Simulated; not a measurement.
# AcClO (P4/nmm): V_Cl, q = 0, part 2 of 3

Aim: the structure, spin and electronic states of V_Cl in AcClO (P4/nmm) with charge 0. The model is a cell of 48 host atoms with 1 Cl taken out.

Plane-wave PAW DFT, PBEsol and HSE06; relaxation and single points of a defect supercell.

So far: Starting point; Geometry, PBEsol.

## 3. Single point

Level of this step: plane-wave PAW DFT, PBEsol; single point of a supercell; PAW set dft+soft_1.

This run also reports how far each state near the gap is spread, and the spin density at the nuclei.

File q0_M1.semi/input.yaml:

```yaml
crystal:
  checkpoint: "../q0_M1.relax.run"
  host: checkpoint
basis:
  ecutwfc: 420
  xc_grid: 2
hamiltonian:
  xc: pbesol
  pseudopotentials:
    kind: paw
    paw: { Cl: "soft_1/Cl.paw", O: "soft_1/O.paw" }
    xc_functional: pbe
kpoints:
  mp_grid: { grid: [1, 1, 1], shift: [0.25, 0.25, 0.25] }
magnetization:
  spin_polarized: true
  initial_magnetization: 1
  spin_locking: { lock_magnetization: hard }
scf:
  occupations: { method: fixed }
  max_iter: 80
output:
  forces: true
  charged_corrections:
    epsilon: [4.22, 4.22, 4.09]
    static_epsilon: [15.22, 15.22, 10.58]
    defect_position: [0.25, 0.5, 0.315731]
  eigenvalues: true
  eigenstates: { localisation: true }
  populations: true
  efg: {}
  write_density: true
  write_potential: true
  volumetric_format: npy
checkpoint:
  read: "../q0_M1.relax.run"
  write: "../q0_M1.semi.run"
  compress: false
  write_wavefunctions: false
  write_every: 100000
```

Run with:

```sh
$ dft run input.yaml --threads 4 --pin off --max-ram 17899MiB --backend cpu --events-out ev --progress --plain --runs-dir out
```

Numbers of over 12 decimals in the logs are rounded to 6 here.

The log of the run:

```text
[...]
Warning: the atoms were moved onto the symmetric positions of the space group found under crystal.symmetry.tolerance 1.0e-5 (fractional; [...]
[...]
Warning: checkpoint.read: the run can stay near the saved state's solution: 40 site(s) moved relative to the saved geometry (max |Δs| = 6.500e-6 fractional); [...]
crystal.checkpoint: the structure is that of <dir>, a `relax` run, at its step 5: its result, under pbesol at a charge of 0 e; 47 atoms read, 0 with a starting moment; crystal.structure_sha256 for this input is
Ac: projections on atomic orbitals take those of the free atom [Xe 4f14] 5d10 5f0 6s2 6p6 6d1 7s2, of charge +0.00 (hamiltonian.pseudopotentials.projection_atoms); [...]
Ac: output.efg is read without spin–orbit coupling, which moves field gradients at and beside such atoms by some per cent and up to a factor of two; PAW files take it under magnetization.noncollinear and magnetization.spin_orbit
[...]
Crystal: 47 atoms, lattice volume = 997.409 Å³
Basis set: ecut = 420 eV, 19475 PW (Γ), exchange–correlation on 128×128×216 points (8 copies of the dense FFT grid, shifted against one another)
Bands: 323, of which v1, the nominal top of the filled ones, is band 269 counted from 1 (268 counted from 0)
Symmetry: 2 space group operations
[...]
k-points: 1
[...]
Starting moments: Σ|m| = 1 μB on 47 of 47 sites; this step starts from the density that it was given
[...]
iter 1 solved again at ethr=7.97e-8 eV; its pass at ethr=3.10e-3 eV (dr2=4.28e-4 eV) is discarded
SCF iter   1: F=—  HF=-278727.711814 eV  |F-HF|=—  |Δ(HF+E_count)|=         —  Δρ=6.06e-7 (↑6.04e-7 ↓6.06e-7)  dr2=1.17e-8  dr2_m=2.83e-10  M=1.000 μB ∫|m|=1.018 μB  β_m=0.30  ethr=7.97e-8  ⟨swp⟩=6.0  Hψ=4559  notcnv=0  defer=104
eigensolver tolerance schedule: the retry pair's looser diagonalisation over-reported the residual by 36483.30 of it (diagonalisation noise at 15.02 of the residual, at the tolerance the schedule requests for it); [...]
[...]
SCF iter   2: F=—  HF=-278727.711742 eV  |F-HF|=—  |Δ(HF+E_count)|=   7.16e-5  Δρ=4.42e-7 (↑4.42e-7 ↓4.41e-7)  dr2=6.94e-9  dr2_m=1.37e-10  M=1.000 μB ∫|m|=1.018 μB  β_m=0.64  ethr=2.18e-12  ⟨swp⟩=25.0  Hψ=6585  notcnv=0
SCF iter   3: F=-278727.711742 eV  HF=-278727.711742 eV  |F-HF|=1.75e-10  |Δ(HF+E_count)|=   2.97e-9  Δρ=2.25e-7 (↑2.19e-7 ↓2.25e-7)  dr2=2.05e-9  dr2_m=5.74e-12  M=1.000 μB ∫|m|=1.018 μB  ethr=1.29e-12  ⟨swp⟩=5.0  Hψ=3456  notcnv=0
SCF 1 converged in 3 iterations: F = -278727.711742 eV  dr2 = 2.05e-9
[...]
SCF converged after 3 iterations
Magnetization: 1.0000 μB (269.0000 up, 268.0000 down)
Absolute magnetization: 1.0182 μB (∫|ρ↑−ρ↓|, with the PAW one-centre terms)
[...]
Per-site moments (μB) at R_I (Å): [(0.012630, 1.012000), (0.000250983, 1.012102), (0.00149698, 1.308233), [... 44 left out ...]
Free energy (F): -278727.711742 eV
[...]
Internal energy: -278727.711742 eV  (E = F + TS)
E sigma→0 (E₀):  -278727.711742 eV
Fermi energy:    12.588868 (↑ 12.588868, ↓ 9.142621) eV
[...]
--- Forces (eV/Å), atoms counted from 1 ---
  atom   1  Ac     0.00081560     0.00081560    -0.00102543
  atom   2  Ac     0.00009710    -0.00025279     0.00130466
  [... 9 atoms left out ...]
  atom  12  O     -0.00006075    -0.00039795     0.00071521
  atom  13  Ac    -0.00183082     0.00182436     0.00220991
  atom  14  Ac     0.00018944     0.00018944     0.00367440
  atom  15  Cl     0.00090091    -0.00090999    -0.00150788
  [... 6 atoms left out ...]
  atom  22  O     -0.00039795    -0.00006075     0.00071521
  atom  23  O      0.00030231     0.00037759     0.00097148
  atom  24  Ac     0.00182436    -0.00183082     0.00220991
  [... 11 atoms left out ...]
  atom  36  Ac    -0.00054210    -0.00054210    -0.00095687
  [... 9 atoms left out ...]
  atom  46  O      0.00037759     0.00030231     0.00097148
  [... 1 atom left out ...]
  max |Σ_I F_I| component: 2.39e-5 eV/Å
--- PAW observables at the nuclei: V_zz in 10²¹ V/m², potentials from the cell's mean, atoms counted from 1 ---
  atom   1  Ac V_zz =    +9.924993   η = 0.5473   by run symmetry: allowed
            electrostatic potential = -20234.652786 V   contact ρ = 37197443.085456 e/Å³   contact ρ_s (e/Å³): all electrons +3.076767, valence +3.070573
  [... 20 lines on atoms farther from the defect left out ...]
  atom  12  O  V_zz =    +0.307110   η = 0.3025   by run symmetry: allowed
[...]
atom  13  Ac V_zz =    +8.843156   η = 0.5532   by run symmetry: allowed
[...]
atom  14  Ac V_zz =   +20.191701   η = 0.0494   by run symmetry: allowed
[...]
atom  15  Cl V_zz =    -0.953551   η = 0.6003   by run symmetry: allowed
[...]
atom  22  O  V_zz =    +0.307110   η = 0.3025   by run symmetry: allowed
[...]
atom  23  O  V_zz =    +0.307654   η = 0.3042   by run symmetry: allowed
[...]
atom  24  Ac V_zz =    +8.843156   η = 0.5532   by run symmetry: allowed
[...]
atom  36  Ac V_zz =    +9.951741   η = 0.5450   by run symmetry: allowed
[...]
atom  46  O  V_zz =    +0.307654   η = 0.3042   by run symmetry: allowed
[...]
--- Band table (eV) ---
[...]
--- Löwdin populations: 47 sites ---
  site symbol       q [e]    m [muB]
     0     Ac     20.4817     0.1545
     1     Ac     20.4664     0.0037
  [... 9 atoms left out ...]
    11      O      6.3867     0.0029
    12     Ac     20.4791     0.1530
    13     Ac     20.4766     0.1713
    14     Cl      7.0981     0.0022
  [... 6 atoms left out ...]
    21      O      6.3867     0.0029
    22      O      6.3867     0.0029
    23     Ac     20.4791     0.1530
  [... 11 atoms left out ...]
    35     Ac     20.4820     0.1545
  [... 9 atoms left out ...]
    45      O      6.3867     0.0029
  [... 1 atom left out ...]
  spilling = 0.001282 (of n_electrons = 537.000000)
```

Wall time 77 s (4 threads of Arm Neoverse V1, shared host); peak memory 3.9 GiB; 4.9 min of CPU time.

States next to the filling edge at the first k-point, on the run's own zero (eigenstates.tsv). The participation number counts the atoms that a state is spread over, of 47; bands count from 0.

```csv
spin,band,energy (eV),occupation,participation,largest share on,share
down,262,9.007,1.00,23.4,O34,0.06
down,263,9.011,1.00,21.4,O12,0.08
down,264,9.076,1.00,21.7,O23,0.07
down,265,9.117,1.00,17.5,O17,0.08
down,266,9.124,1.00,18.4,O6,0.08
down,267,9.143,1.00,13.6,O23,0.10
down,268,13.556,0.00,15.4,Ac14,0.11
down,269,14.011,0.00,40.5,Ac18,0.03
down,270,14.390,0.00,40.5,Ac1,0.04
down,271,14.770,0.00,25.1,Cl4,0.07
down,272,14.877,0.00,31.0,Ac14,0.07
up,263,9.007,1.00,21.4,O6,0.08
up,264,9.071,1.00,20.3,O23,0.08
up,265,9.114,1.00,20.1,O17,0.07
up,266,9.121,1.00,16.3,O6,0.09
up,267,9.135,1.00,15.8,O11,0.09
up,268,12.589,1.00,14.5,Ac14,0.11
up,269,13.973,0.00,40.2,Ac36,0.03
up,270,14.331,0.00,39.6,Ac13,0.04
up,271,14.485,0.00,17.2,Ac1,0.11
up,272,14.720,0.00,26.0,Ac13,0.07
up,273,14.810,0.00,26.1,Ac14,0.12
```

Under PBEsol at one point at (¼, ¼, ¼), the highest filled state is spin up, spread over 15 of 47 atoms, and the lowest empty one, 0.97 eV above it, is spin down, spread over 15 of 47 atoms.

Valence electrons by atom (Löwdin), nearest atoms first, with the excess over far atoms of the same element, which can also hold differences between inequivalent host sites (the log counts sites from 0):

```csv
atom,distance from the centre (Å),electrons,excess
Ac14,3.16,20.477,0.015
Ac13,3.25,20.479,0.018
Ac36,3.26,20.482,0.021
Ac24,3.26,20.479,0.018
Ac1,3.26,20.482,0.021
O23,3.33,6.387,-0.004
O22,3.33,6.387,-0.004
O46,3.33,6.387,-0.004
```

The largest moments in the atoms' spheres: Ac13 0.01, Ac24 0.01, Ac1 0.01, Ac36 0.01, Ac14 0.01, Cl4 0.01 μB.

Isotropic hyperfine couplings from the contact spin densities (Fermi contact term with core polarisation, no dipolar part), the largest:

```csv
atom,isotope,distance from the centre (Å),contact spin density (e/Å³),A (MHz)
Ac13,227Ac,3.25,3.21,277.9
Ac24,227Ac,3.26,3.21,277.9
Ac36,227Ac,3.26,3.08,266.5
Ac1,227Ac,3.26,3.08,266.3
Ac14,227Ac,3.16,2.68,232.2
Ac8,227Ac,5.70,0.992,85.9
Ac43,227Ac,5.70,0.992,85.9
Ac25,227Ac,6.74,0.879,76.1
Ac19,227Ac,3.84,0.476,41.2
Ac2,227Ac,5.27,0.169,14.6
```

Spin density in the ac plane at fractional y = 0.500, through the centre, with atoms of Ac and O and Cl within 0.45 Å of it.

Ten even steps from '_' (-0.02 × 1e-2 e/Å³) to '@' (3.55 × 1e-2 e/Å³), each cell a mean:
```
________________________________________________
________________________________________________
________________________________________________
________________________________________________
________________________________________________
________________________________________________
________________________________________________
________________________________________________
________________________________________________
________________________________________________
________________________________________________
..____________________......__________________..
....____..::::..______....______________________
____..::--======--::..__________________________
..::==**########**++--::..______________________
::==**%%@@@@@@@@%%##++--::____________________..
::==**##@@@@@@@@%%##++--..____________________..
..::==++##%%%%%%**++--::..______________________
__..::--++**##**==--....________________________
______..::====--::..____________________________
________________________________________________
____________..__________________________________
__________..::__________________________________
________..::::..________________________________
```
Columns run along a (8.4 Å), rows up along c (14.1 Å). Atoms in or near the plane, at fractional coordinates: Ac at (0.25, 0.09), O at (0.00, 0.00), Ac at (0.25, 0.59), Cl at (0.25, 0.82), O at (0.00, 0.50), Ac at (0.75, 0.09), Cl at (0.75, 0.32), O at (0.50, 0.00), Ac at (0.75, 0.59), Cl at (0.75, 0.82), O at (0.50, 0.50).

Electrostatic potential energy in the ac plane at fractional y = 0.500, through the centre, with atoms of Ac and O and Cl within 0.45 Å of it. With pseudopotentials it is smooth inside the atoms' cores, unlike the true potential.

Values in eV, 13 rows by 16 columns, each cell a mean:
```
 -4  10  14  13  12  14  14   0  -4  10  14  13  12  13  13   0
 13  14  11  -1  -4   7  13  13  13  14  11  -1  -4   7  13  13
 14  14   3 -25 -27  -9  13  14  14  14   3 -24 -28  -8  13  14
 15  14  13   9   8  12  14  15  15  14  13   9   8  12  14  15
 13  10  -3 -37 -41 -15   7  12  13  10  -4 -36 -42 -16   6  12
  8   7 -20 -63 -42 -50   2   9   8   8 -23 -59 -45 -48   2   9
-25   2  10   3   1   7  10 -18 -25   3  10   3   1   8  10 -17
 12  14  15  15  15  15  15  13  12  14  14  13  12  14  14  13
 14  14  15  16  16  16  15  14  14  14   4 -21 -25  -6  12  14
 15  15  15  15  15  15  15  15  15  15  10  -6  -9   4  14  15
 14  12   9   2   0   6  11  14  14  13   9   2   1   6  11  14
 13   7 -21 -63 -43 -51   1  12  13   8 -24 -62 -44 -48   1  12
-14   4  -1 -34 -38 -14   7  -9 -14   4  -2 -34 -39 -13   6  -8
```
Columns run along a (8.4 Å; values clipped at the 3rd and 97th percentile), rows up along c (14.1 Å). Atoms in or near the plane, at fractional coordinates: Ac at (0.25, 0.09), O at (0.00, 0.00), Ac at (0.25, 0.59), Cl at (0.25, 0.82), O at (0.00, 0.50), Ac at (0.75, 0.09), Cl at (0.75, 0.32), O at (0.50, 0.00), Ac at (0.75, 0.59), Cl at (0.75, 0.82), O at (0.50, 0.50).

Valence density in the ac plane at fractional y = 0.500, through the centre, with atoms of Ac and O and Cl within 0.45 Å of it. It is the smooth field of the valence electrons, not physical close to the nuclei.

Ten steps, logarithmic in the rise over the least value, from '0' (0 e/Å³) to '9' (14 e/Å³), each cell a mean:
```
763211011246763211011246
322111211123322111211123
111223332111111223332111
112345554211112345554211
112355454211112355454211
111234543211111234543211
111122221111111122221111
111122322111111122322111
112356764211112356764211
223479986321122479985311
433468875334433468875334
864334433357864334433357
763211111246763211111246
322111111123322111111123
111111111111111223332111
111111011111112345554211
111111111111112355454211
111111011111111234443211
111111211111111122321111
111122222111111122222111
112357764211112356764211
223479986321122479985311
433468875334433468875334
864234432357864234432357
```
Columns run along a (8.4 Å), rows up along c (14.1 Å). Atoms in or near the plane, at fractional coordinates: Ac at (0.25, 0.09), O at (0.00, 0.00), Ac at (0.25, 0.59), Cl at (0.25, 0.82), O at (0.00, 0.50), Ac at (0.75, 0.09), Cl at (0.75, 0.32), O at (0.50, 0.00), Ac at (0.75, 0.59), Cl at (0.75, 0.82), O at (0.50, 0.50).

(Continued in part 3 of 3.)

[Logs are printed without paths, hosts, clocks, repeated set-up lines and the standing remarks that a program may print on its own settings, such as how far it seeks lower states.]

[Hosts, paths, dates, database ids (printed as entryN), source tags and the programs' standing remarks are cut or masked in the printed files.]

[A defect's name tells the site on which it was built; relaxed atoms can leave that site.]

[For some hosts the program warned that the k-mesh of the response run may be too coarse for force constants and the static dielectric constant; such warnings are not shown here.]
